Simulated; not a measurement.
# Diamond (Fd-3m, 2 atoms a cell): band gap by G0W0 on HSE06

Aim: the quasiparticle gap of Diamond (Fd-3m, 2 atoms a cell), starting from HSE06.

Main program and level: unnamed code; HSE06, then G0W0 on it, plane waves, PAW.

**The experiments to reproduce.**

- Gap 5.47 eV: experimental band gap used as input; bulk crystal (quoted in “Enhanced Electron Emission Performance and Air‐Surface Stability in ScO‐Terminated Diamond for Thermionic Energy Converters”, 2024, pmc:11600692).

- Gap 5.5 eV: band gap, experimental literature value; bulk crystal (quoted in “Fermi level pinning by defects can explain the large reported carbon 1s binding energy variations in diamond”, 2019, arxiv:1902.02958).

## Step 1: The structure

Symmetry: Fd-3m, No. 227, cubic system. Conventional cell: a = 3.567 Å, b = 3.567 Å, c = 3.567 Å, α = 90.00°, β = 90.00°, γ = 90.00°. Nearest to C lie 4 C at 1.54 Å.

The cell and positions come from the Crystallography Open Database and are kept as given unless a step says otherwise.

The logs state that the PAW files were generated under PBE.

## Step 2: HSE06 levels on the mesh and at listed points

HSE06 mixes in a quarter of exact exchange at short range.

This step: DFT, HSE06, plane waves, PAW; PAW set soft_1.

Input file input.yaml:

```yaml
crystal:
  lattice:
    - [0.0, 1.78337, 1.78337]
    - [1.78337, 0.0, 1.78337]
    - [1.78337, 1.78337, 0.0]
  atoms:
    - { symbol: C, position: [0.0, 0.0, 0.0] }
    - { symbol: C, position: [0.25, 0.25, 0.25] }
kpoints:
  mp_grid: { grid: [8, 8, 8] }
  band_path:
    path:
      - [0.0, 0.0, 0.0]
      - [0.5, 0.0, 0.5]
      - [0.625, 0.25, 0.625]
      - [0.375, 0.375, 0.75]
      - [0.5, 0.5, 0.5]
      - [0.5, 0.25, 0.75]
      - [0.35, 0.0, 0.35]
    npoints: 1
hamiltonian:
  xc: hse06
  pseudopotentials: { kind: paw, paw: { folder: soft_1 } }
scf:
  occupations: { method: fixed }
  n_extra_bands: 4
output:
  eigenvalues: true
```

Command:

```console
$ dft run input.yaml --threads 4 --pin off --max-ram 138240MiB --backend cuda --events-out ev --progress --plain --runs-dir out --devices 1 --max-vram 26GiB
```

Numbers of over 12 decimals in the logs are rounded to 6 here.

Output:

```text
scf.n_extra_bands = 4 over 4 filled bands (N_el = 8.0): the run solves 8 bands
GPUs: using 1 of 1 available (devices: 1).
Engine: dft, x86_64-unknown-linux-gnu
Pseudopotentials: kind: paw
Pseudopotential: C, paw, valence charge 4, recommended cutoff 420 eV (normal), soft_1/C.paw
Functional definition: HSE06
  parameter a = 0.25
  parameter omega = 0.11/bohr
  exchange = pbe_x - a*pbe_x_sr(omega) + a*exact_x_sr(omega)
  correlation = pbe_c
davidson cushion auto → on  (no smearing: the cushion is to keep the highest requested band from converging to the state above it; pin scf.eigensolver.cushion to override)
device memory: the entry about to start is reckoned to put 0.3 GiB on a device that reports 48.4 GiB free (of which the cap on the GPU budget leaves the run 26.0 GiB)
GPU FFT provider: cuFFT
GPU libraries: cuBLAS 13.8.2, cuFFT 12.4.0, cuSOLVER 12.3.4
Crystal: 2 atoms, lattice volume = 11.344 Å³
Basis set: ecut = 420 eV, 229 PW (Γ)
Bands: 8, of which v1, the nominal top of the filled ones, is band 4 counted from 1 (3 counted from 0)
Symmetry: 48 space group operations
Space group: Fd-3m (ITA 227), of the structure as read, at distance tolerance 2.2e-5 Å
k-points: 29 of 512
Non-local potential: C, projectors of the file, l = 0: 2, l = 1: 2, l = 2: 1
PAW form: soft (Blöchl's): semilocal exchange-correlation on the pseudo side does not see the compensation charge
PAW frozen core: C, regenerated for the run's functional, and the local potential with it (the file was generated under x = pbe(κ = 0.804, μ = 0.219515), c = pbe(β = 0.066725))
PAW one-centre angular grid: C, 110 points (default); XC on 64 Gauss nodes
Initial density: superposition of atomic densities (chi_scale 0.1, normalization cell)
Initial wavefunctions: pseudopotential atomic-orbital guess
GPU buffer pool allocated for 5832 grid points (all kernels)
GPU transforms: local potential and band sums: pruned to the plane-wave sphere, on 18×18×18
Functional: x = pbe(κ = 0.804, μ = 0.219515), c = pbe(β = 0.066725), warm-up for x = pbe(κ = 0.804, μ = 0.219515) + 0.25 (exact − pbe) at short range (hse, ω = 0.207870 Å⁻¹), c = pbe(β = 0.066725); HSE06 as pw.x's `hse` composes it (authors' and Libxc's form: `xc: wpbeh`)
SCF iter   1: F=—  HF=-502.165466 eV  |F-HF|=—  |Δ(HF+E_count)|=         —  Δρ=1.39e-1  dr2=1.55e0  ethr=1.00e-1  ⟨swp⟩=3.6  Hψ=835  notcnv=0
preconditioner: auto → none  [insulator: Δε(μ)=4.820 eV  Ē_g=19.620 eV  n_scr=0 (ndim 8)  ℏωp=31.2 eV  f_vac=0.000]
SCF iter   2: F=—  HF=-501.665249 eV  |F-HF|=—  |Δ(HF+E_count)|=   5.00e-1  Δρ=5.59e-2  dr2=2.19e-1  ethr=1.93e-2  ⟨swp⟩=2.0  Hψ=580  notcnv=0
iter 3 solved again at ethr=1.57e-5 eV; its pass at ethr=2.73e-3 eV (dr2=1.25e-3 eV) is discarded
SCF iter   3: F=-501.614272 eV  HF=-501.613722 eV  |F-HF|=5.51e-4  |Δ(HF+E_count)|=   5.15e-2  Δρ=5.59e-3  dr2=1.14e-3  ethr=1.57e-5  ⟨swp⟩=3.0  Hψ=1304  notcnv=0
eigensolver tolerance schedule: the retry pair's looser diagonalisation over-reported the residual by 0.10 of it (diagonalisation noise at 0.10 of the residual, at the tolerance the schedule requests for it); recorded, not acted on — ethr = c·dr2/N_el stays at c = 1.0e-1
SCF 1 stopped early in 3 iterations: F = -501.614272 eV  dr2 = 1.14e-3
  greatest PAW one-centre occupation: 0.646 electrons in one spin orbital (limit 2), on the C atom at site 1 (counted from 0), in its partial waves of l = 0
device memory: the entry about to start is reckoned to put 1.1 GiB on a device that reports 48.4 GiB free (of which the cap on the GPU budget leaves the run 26.0 GiB)
GPU FFT provider: cuFFT
GPU libraries: cuBLAS 13.8.2, cuFFT 12.4.0, cuSOLVER 12.3.4
Initial density: handed on by an earlier stage of this run
Initial wavefunctions: those handed on with the density
GPU buffer pool allocated for 5832 grid points (all kernels)
GPU transforms: local potential and band sums: pruned to the plane-wave sphere, on 18×18×18
Functional: x = pbe(κ = 0.804, μ = 0.219515) + 0.25 (exact − pbe) at short range (hse, ω = 0.207870 Å⁻¹), c = pbe(β = 0.066725); HSE06 as pw.x's `hse` composes it (authors' and Libxc's form: `xc: wpbeh`)
Exchange kernel: α = 0.2500, screened, ω = 0.2079 Å⁻¹, Wigner–Seitz truncation, v(0) = 1044.2968 eV·Å³, q-mesh 8×8×8, nearest image of the exchange supercell L = 20.18 Å, pair-density grid 12×12×12, without the augmentation charges, whose exchange is taken in its separable form by FFT convolution over the k-point mesh (sized by the pseudopotential files, 15×15×15 at the most), smooth part of the exact exchange by density-matrix convolution in up to 841.3 MiB of GPU memory as planned if the GPU has room (build and FFT work areas not counted)
Frozen-core exchange: fock
SCF iter   1: F=—  HF=-501.763614 eV  |F-HF|=—  |Δ(HF+E_count)|=         —  Δρ=1.51e-2  dr2=9.36e-3  ethr=1.43e-4  ⟨swp⟩=4.0  Hψ=982  notcnv=0
preconditioner: auto → none  [insulator: Δε(μ)=5.222 eV  Ē_g=22.200 eV  n_scr=0 (ndim 8)  ℏωp=31.2 eV  f_vac=0.000]
SCF iter   2: F=—  HF=-501.760679 eV  |F-HF|=—  |Δ(HF+E_count)|=   2.94e-3  Δρ=7.01e-3  dr2=1.76e-3  ethr=1.06e-4  ⟨swp⟩=2.0  Hψ=580  notcnv=0
SCF iter   3: F=—  HF=-501.762063 eV  |F-HF|=—  |Δ(HF+E_count)|=   1.38e-3  Δρ=1.37e-3  dr2=6.82e-5  ethr=2.08e-5  ⟨swp⟩=2.3  Hψ=590  notcnv=0
SCF iter   4: F=-501.762043 eV  HF=-501.762043 eV  |F-HF|=1.71e-7  |Δ(HF+E_count)|=   1.98e-5  Δρ=1.45e-4  dr2=1.72e-6  ethr=7.96e-7  ⟨swp⟩=2.0  Hψ=581  notcnv=0
SCF 2 stopped early in 4 iterations: F = -501.762043 eV  dr2 = 1.72e-6
  greatest PAW one-centre occupation: 0.649 electrons in one spin orbital (limit 2), on the C atom at site 1 (counted from 0), in its partial waves of l = 0
hybrid outer 1: dexx = +2.003e-3 eV, tail = 1.20e-5 eV
GPU FFT provider: cuFFT
GPU libraries: cuBLAS 13.8.2, cuFFT 12.4.0, cuSOLVER 12.3.4
GPU buffer pool allocated for 5832 grid points (all kernels)
GPU transforms: local potential and band sums: pruned to the plane-wave sphere, on 18×18×18
Exchange kernel: α = 0.2500, screened, ω = 0.2079 Å⁻¹, Wigner–Seitz truncation, v(0) = 1044.2968 eV·Å³, q-mesh 8×8×8, nearest image of the exchange supercell L = 20.18 Å, pair-density grid 12×12×12, without the augmentation charges, whose exchange is taken in its separable form by FFT convolution over the k-point mesh (sized by the pseudopotential files, 15×15×15 at the most), smooth part of the exact exchange by density-matrix convolution in up to 841.3 MiB of GPU memory as planned if the GPU has room (build and FFT work areas not counted)
Frozen-core exchange: fock
SCF iter   1: F=—  HF=-501.762071 eV  |F-HF|=—  |Δ(HF+E_count)|=         —  Δρ=8.66e-5  dr2=3.19e-7  ethr=7.50e-7  ⟨swp⟩=2.1  Hψ=585  notcnv=0
preconditioner: auto → none  [insulator: Δε(μ)=5.288 eV  Ē_g=22.202 eV  n_scr=0 (ndim 8)  ℏωp=31.2 eV  f_vac=0.000]
iter 2 solved again at ethr=6.19e-11 eV; its pass at ethr=3.00e-9 eV (dr2=4.95e-9 eV) is discarded
SCF iter   2: F=-501.762071 eV  HF=-501.762071 eV  |F-HF|=6.78e-9  |Δ(HF+E_count)|=   4.85e-8  Δρ=1.67e-5  dr2=9.90e-9  ethr=6.19e-11  ⟨swp⟩=2.2  Hψ=1357  notcnv=0
SCF 3 converged in 2 iterations: F = -501.762071 eV  dr2 = 9.90e-9
hybrid outer 2: dexx = +9.760e-8 eV, tail = 2.65e-8 eV, Δε = 2.10e-3 eV (about 1.26e-4 eV left of the loop's levels)
device memory: the entry about to start is reckoned to put 0.2 GiB on a device that reports 48.3 GiB free (of which the cap on the GPU budget leaves the run 26.0 GiB)
NSCF: frozen V_eff on 7 k-points
hybrid SCF converged: 2 outer / 6 inner (+3 warm-up), last move |dexx| = 9.76e-8 eV, tail = 2.65e-8 eV
Stability not checked: this state was not tested for a lower state beside it, because the functional holds exact exchange (a hybrid, or Hartree-Fock), whose exchange loop this test does not read (fock_operator; see scf.lower_state_search)
Free energy (F): -501.762071 eV
Frozen-core exchange: fock
Harris-Foulkes:  -501.762071 eV  (|F-HF|=6.78e-9)
Internal energy: -501.762071 eV  (E = F + TS)
E sigma→0 (E₀):  -501.762071 eV
Fermi energy:    12.726965 eV
--- Per-component energies (eV) ---
  E_band       = 23.047809
  E_kinetic    = 179.463206
  E_local      = -108.891870  (includes V_loc(G=0)·N_el)
  E_nonlocal   = 44.794307
  E_hartree    = 26.167824
  E_xc         = -77.378836
  E_vxc        = -94.591494  (∫ρ·V_xc dr)
  E_exx        = -18.297799  (= α·E_x^exact, valence–valence)
  E_paw        = -199.623145  (= ΣΔE_a)
  E_vpaw       = -13.466686  (= ΣTr[D̂ρ^β])
  E_aug_tail   = 0.000043  (compensation charges beyond the density's cutoff)
  E_ewald      = -347.961363
  E_core_change = -0.034436  (= ΣΔE_core)
  E_smearing   = -0.000000  (= −TS)
  E_closure    = 0.000000  (closes the sum)
  Σ components = -501.762071   (vs F -501.762071, Δ=0.00e0)
--- Band table (eV; the first three rows and the last of 29) ---
  k-point 0: bands = ["-10.8118", "12.7270", "12.7270", "12.7270", "19.7031", "19.7031", "19.7031", "27.9201"]
  k-point 1: bands = ["-10.3441", "10.1203", "12.0330", "12.0330", "20.6217", "20.6217", "21.0206", "28.3251"]
  k-point 2: bands = ["-8.9548", "5.5140", "10.8335", "10.8335", "22.0717", "22.0717", "22.3354", "29.3325"]
  k-point 28: bands = ["-0.5112", "-0.5112", "3.6890", "3.6890", "24.8835", "24.8835", "26.9535", "26.9535"]
```

It took 25 s on 1 × NVIDIA H100 80GB HBM3 (shared by 3 runs) with 4 threads of AMD EPYC 7R13 (Zen 3), shared host; peak memory 1 GiB.

Reading the cycles: dr2 is the Hartree energy of the density residual (eV), the measure of convergence; HF is the Harris–Foulkes estimate of the energy, which meets the free energy F at convergence.

This step gave:

```yaml
gap: 5.289 eV
valence_top_at: Γ
conduction_bottom_at: k = (0.000, 0.375, 0.375)
least_direct_gap: 6.976 eV
exact_exchange_fraction: 0.25
```

Over mesh and listed points the gap is 5.289 eV, from k = Γ to k = (0.000, 0.375, 0.375). The least direct gap found is 6.976 eV, at k = Γ.

(Part 1 of 2 ends here.)

[Paths, hosts, dates, memory and timing lines, banners, echoed tables and standing remarks are left out of the program output.]

[Logs are printed without paths, hosts, clocks, repeated set-up lines and the standing remarks that a program may print on its own settings, such as how far it seeks lower states.]

[Runs of the session that timed out or met a known fault of the program may be left out.]

[Cells called generated may have been cut or substituted from an entry of the Crystallography Open Database or the Materials Project.]

[Hosts, paths, dates, database ids (printed as entryN), source tags and the programs' standing remarks are cut or masked in the printed files.]

[Where an RPA ε∞ is given, it is that of the G0W0 mesh and is not shown converged in it. Names of k-points follow the symmetry that the program found, which can be lower than the space group named. Band edges on a path are those of the sampled points; other points can move an edge, and change direct to indirect where valleys lie close.]

[Hybrid gaps are those of their k-mesh and are not shown converged in it.]
